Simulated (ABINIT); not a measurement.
Two runs on BAs (F-43m).

```xyz
2
Lattice="0.0000 2.3885 2.3885 2.3885 0.0000 2.3885 2.3885 2.3885 0.0000" Properties=species:S:1:pos:R:3 pbc="T T T"
B     0.0000    0.0000    0.0000
As    1.1942    1.1942    1.1942
```

The cell and positions come from the Crystallography Open Database and are kept as given unless a step says otherwise.

The first (ABINIT, G0W0 on LDA, norm-conserving files, 6×6×6 mesh, 95 bands, screening to 179.6 eV, Godby-Needs plasmon pole) moved the gap on the mesh from 1.24 eV to 1.90 eV.

What gap does the second give (ABINIT, evGW on LDA, norm-conserving files, 6×6×6 mesh, 95 bands, screening to 179.6 eV, Godby-Needs plasmon pole, carried to self-consistency)?

2.09 eV, that is +0.19 eV from the first. Updating W too weakens the screening and widens the gap further.

A denser mesh or path gives a starting gap of 1.15 eV: the GW mesh misses a band edge, so its gaps are not the fundamental one.

In the updated screening the q = 0 part is built from Kohn-Sham bands under a rigid shift, the other q from the quasiparticle levels.

Wall times in the study that this comes from, which may hold more runs than are used here (ABINIT, LDA, BAs, 2 atoms, cutoff 44 Ha), all on 4 MPI ranks of Arm Neoverse V1, shared host:

| run | k-mesh | bands | screening cutoff | frequencies | runs | wall time |
| --- | --- | --- | --- | --- | --- | --- |
| SCF | 8×8×8 | – | – | – | 1 | 17 s |
| states at fixed density | 6×6×6 | 103 | – | – | 1 | 68 s |
| screening | 6×6×6 | 95 | 6.6 Ha | plasmon pole | 1 | 2.5 min |
| G0W0 self-energy | 6×6×6 | 95 | 6.6 Ha | plasmon pole | 1 | 27 s |
| screening, one cycle | 6×6×6 | 95 | 6.6 Ha | plasmon pole | 4 | 8 s to 2.5 min each |
| evGW self-energy, one cycle | 6×6×6 | 95 | 6.6 Ha | plasmon pole | 2 | 6.3 to 6.4 min each |

Each time is that of one step. Some steps read the files of earlier runs, which need not all be listed here.

[Paths, hosts, dates, memory and timing lines, banners, echoed tables and standing remarks are left out of the program output.]

[Logs are printed without paths, hosts, clocks, repeated set-up lines and the standing remarks that a program may print on its own settings, such as how far it seeks lower states.]

[Runs of the session that timed out or met a known fault of the program may be left out.]

[Hosts, paths, dates, database ids (printed as entryN), source tags and the programs' standing remarks are cut or masked in the printed files.]

[G0W0 gaps are taken among the corrected bands and points alone; a level outside them can change the order at an edge.]

[Where the unnamed code stands beside ABINIT at settings called matched, ABINIT's density can come from a denser mesh and the files from another edition; pairs whose starting gaps differed by over 0.03 eV were left out, so agreement reads better than it is.]
